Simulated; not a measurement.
# The vacancy V_Ga in GaP (F-43m) at charge −2, part 2 of 2

One charge state (−2) of a vacancy in GaP (F-43m), run in a cell of 54 host atoms with 1 Ga taken out.

Plane-wave PAW DFT, r2SCAN and HSE06; relaxation and single points of a defect supercell at fixed charge in a uniform background.

So far. Step 3 (Levels and charges at this geometry): The largest moments in the atoms' spheres: P28 0.14, P24 0.13, P40 0.10, P32 0.04, P16 0.03, P2 0.03 μB.

## Step 3: Levels and charges at this geometry (continued)

Level of this step: plane-wave PAW DFT, r2SCAN; single point of a supercell at fixed charge in a uniform background; PAW set soft_1.

Contact couplings A = (2/3) μ0 ge μB gN μN ρs / (2S h), for each element's most abundant magnetic isotope:

| atom | isotope | distance from the centre (Å) | contact spin density (e/Å³) | A (MHz) |
| --- | --- | --- | --- | --- |
| P28 | 31P | 2.22 | 1.13 | 303.8 |
| P24 | 31P | 2.23 | 1.09 | 291.3 |
| P40 | 31P | 2.20 | 0.902 | 242.0 |
| Ga50 | 69Ga | 3.78 | -0.279 | -44.5 |
| Ga37 | 69Ga | 3.79 | -0.270 | -43.1 |
| Ga35 | 69Ga | 3.79 | -0.256 | -40.9 |
| Ga25 | 69Ga | 3.80 | -0.242 | -38.5 |
| Ga5 | 69Ga | 3.79 | -0.201 | -32.1 |
| Ga9 | 69Ga | 3.79 | -0.198 | -31.5 |
| Ga52 | 69Ga | 3.80 | -0.197 | -31.3 |

## Step 4: Levels and charges at this geometry, HSE06

Exact exchange opens the gap and lessens the self-interaction that spreads bound carriers; this run is a single point, since a relaxation would cost many times more. This run also reports how far each state near the gap is spread, and the spin density at the nuclei.

qm2_M1.hybm/input.yaml reads:

```yaml
crystal:
  checkpoint: "../qm2_M1.relax.run"
  host: checkpoint
total_charge: -2
basis:
  ecutwfc: 420
  xc_grid: 2
hamiltonian:
  xc: hse06
  pseudopotentials: { kind: paw, paw: { folder: soft_1 } }
kpoints:
  mp_grid: { grid: [2, 2, 2], shift: [0.5, 0.5, 0.5] }
magnetization:
  spin_polarized: true
  initial_magnetization: 1
  spin_locking: { lock_magnetization: hard }
scf:
  occupations: { method: fermi_dirac, width: 0.01 }
  max_iter: 60
output:
  forces: true
  charged_corrections:
    epsilon: 10.68
    static_epsilon: 12.72
    defect_position: [0.666667, 0.333333, 0.666667]
  eigenvalues: true
  eigenstates: { localisation: true }
  efg: {}
checkpoint:
  write: "../qm2_M1.hybm.run"
  compress: false
  write_wavefunctions: false
  write_every: 100000
```

On the command line:

```
> dft run input.yaml --threads 32 --pin off --max-ram 84787MiB --backend cuda --events-out ev --progress --plain --runs-dir out --max-vram 78GiB
```

Numbers of over 12 decimals in the logs are rounded to 6 here.

Log:

```text
[...]
Crystal: 53 atoms, lattice volume = 1093.658 Å³
Basis set: ecut = 420 eV, 21331 PW (Γ), exchange–correlation on 160×160×160 points (8 copies of the dense FFT grid, shifted against one another)
Bands: 291, of which v1, the nominal top of the filled ones, is band 238 counted from 1 (237 counted from 0)
Symmetry: 1 space group operations
[...]
k-points: 4 of 8 (time reversal used)
[...]
Starting moments: Σ|m| = 1 μB on 53 of 53 sites
[...]
SCF iter   2: F=—  HF=-118766.868650 eV  |Δ(HF+E_count)|=    7.05e0  Δρ=1.42e-2 (↑1.40e-2 ↓1.42e-2)  dr2=7.65e0  dr2_m=2.98e-2  M=1.000 μB ∫|m|=1.023 μB  Hψ=5519
[...]
SCF iter  13: F=—  HF=-118767.112033 eV  |Δ(HF+E_count)|=   7.97e-6  Δρ=1.96e-5 (↑1.65e-5 ↓1.96e-5)  dr2=2.75e-6  dr2_m=2.99e-6  M=1.000 μB ∫|m|=1.070 μB  Hψ=10799
[...]
Magnetization: 1.0000 μB (238.0000 up, 237.0000 down)
Absolute magnetization: 1.1595 μB (∫|ρ↑−ρ↓|, with the PAW one-centre terms)
[...]
Per-site moments (μB) at R_I (Å): [(-4.6143887009702507e-5, 0.973632), (0.022632, 0.973926), (-1.2623729906890357e-5, 0.973456), [... 6 left out ...]
Free energy (F): -118794.651424 eV
Frozen-core exchange: fock
[...]
Internal energy: -118794.651016 eV  (E = F + TS)
E sigma→0 (E₀):  -118794.651220 eV
Entropy (-TS):   -0.000408 eV (-0.008 meV/atom)
Fermi energy:    6.922711 (↑ 7.695403, ↓ 6.922711) eV
[...]
--- Forces (eV/Å), atoms counted from 1 ---
  atom   1  Ga    -0.00229338     0.00729653     0.01234014
  atom   2  P      0.01816862    -0.02673549    -0.01664476
  [... 4 atoms left out ...]
  [... 47 more lines of this table ...]
  max |Σ_I F_I| component: 4.04e-4 eV/Å
[...]
E_corr1          = +0.755944  (monopole, q²α_M/2εL)
[...]
--- Band table (eV; the first three rows and the last of 8) ---
[...]
```

Run time: 60 s. Hardware: 1 × NVIDIA GB200 with 32 threads of Arm Neoverse V2, shared host; peak memory 5 GiB.

Under HSE06 at a 2×2×2 shifted mesh the largest force component on this structure is 0.12 eV/Å, so it isn't at rest in these settings.

The largest moments in the atoms' spheres: P28 0.17, P24 0.11, P40 0.10, P32 0.04, P16 0.04, P2 0.02 μB.

Contact couplings A = (2/3) μ0 ge μB gN μN ρs / (2S h), for each element's most abundant magnetic isotope:

| atom | isotope | distance from the centre (Å) | contact spin density (e/Å³) | A (MHz) |
| --- | --- | --- | --- | --- |
| P28 | 31P | 2.22 | 1.17 | 315.2 |
| P24 | 31P | 2.23 | 0.773 | 207.4 |
| P40 | 31P | 2.20 | 0.754 | 202.3 |
| Ga50 | 69Ga | 3.78 | -0.415 | -66.1 |
| Ga35 | 69Ga | 3.79 | -0.405 | -64.5 |

From the caveats of place-levels on the HSE06 run of this state at a 2×2×2 shifted mesh, each cut to its opening words:

- charge −2 (1 μB): how wide its charge is, is not read beside other atoms or cores, and a band state would take no correction
- charge −2 (1 μB): flagged: filled band counts differ across k points
- charge −2 (1 μB): flagged: stability check not made

## Step 5: Outcome

| Property | Result |
| --- | --- |
| charge | −2 |
| total moment | 1.00 μB, locked in the input |
| energy gained in the first finished relaxation of this state as set up | 1.26 eV, from the randomly displaced start |
| largest displacement from the ideal sites (r2SCAN) | 0.22 Å |
| atoms nearest to the centre (r2SCAN) | P 2.15, P 2.20, P 2.22, P 2.23, Ga 3.77, Ga 3.78, Ga 3.78, Ga 3.78, Ga 3.79, Ga 3.79, Ga 3.79, Ga 3.79, Ga 3.79, Ga 3.80 Å |
| correction by place-levels, image charge and alignment (HSE06) | 1.12 eV |
| states at the filling edge (r2SCAN, 2×2×2 shifted mesh) | filled in part |
| largest moment in an atom's sphere (r2SCAN, 2×2×2 shifted mesh) | 0.14 μB on P28, 2.2 Å from the centre; 1 other comes within a tenth of that |
| states at the filling edge (HSE06, 2×2×2 shifted mesh) | highest filled above lowest empty |
| largest moment in an atom's sphere (HSE06, 2×2×2 shifted mesh) | 0.17 μB on P28, 2.2 Å from the centre |

In words: At charge −2 the cell relaxes by 1.26 eV from its start (a figure that depends in part on that start) in its first finished relaxation; after the last one (r2SCAN) atoms stand up to 0.22 Å from the ideal sites. place-levels (HSE06) holds charge −2 at 1 μB, and puts (−1/−2) at 0.89 eV and (−2/−3) at 1.16 eV above the valence top, with a gap of 2.29 eV. The energy fell by 1.263 eV from the randomly displaced start; against the sites as typed, P22 ends farthest off, by 0.22 Å, once the mean shift is taken out. Under r2SCAN at a 2×2×2 shifted mesh, some levels at the filling edge are filled in part, under a smearing of 0.01 eV. Under HSE06 at a 2×2×2 shifted mesh, the highest filled level lies above the lowest empty one, over k-points or spin channels, under a smearing of 0.01 eV. Limits (r2SCAN results): r2SCAN makes the gap too small and tends to spread out bound carriers.

[Logs are printed without paths, hosts, clocks, repeated set-up lines and the standing remarks that a program may print on its own settings, such as how far it seeks lower states.]

[Hosts, paths, dates, database ids (printed as entryN), source tags and the programs' standing remarks are cut or masked in the printed files.]

[A defect's name tells the site on which it was built; relaxed atoms can leave that site.]

[For some hosts the program warned that the k-mesh of the response run may be too coarse for force constants and the static dielectric constant; such warnings are not shown here.]
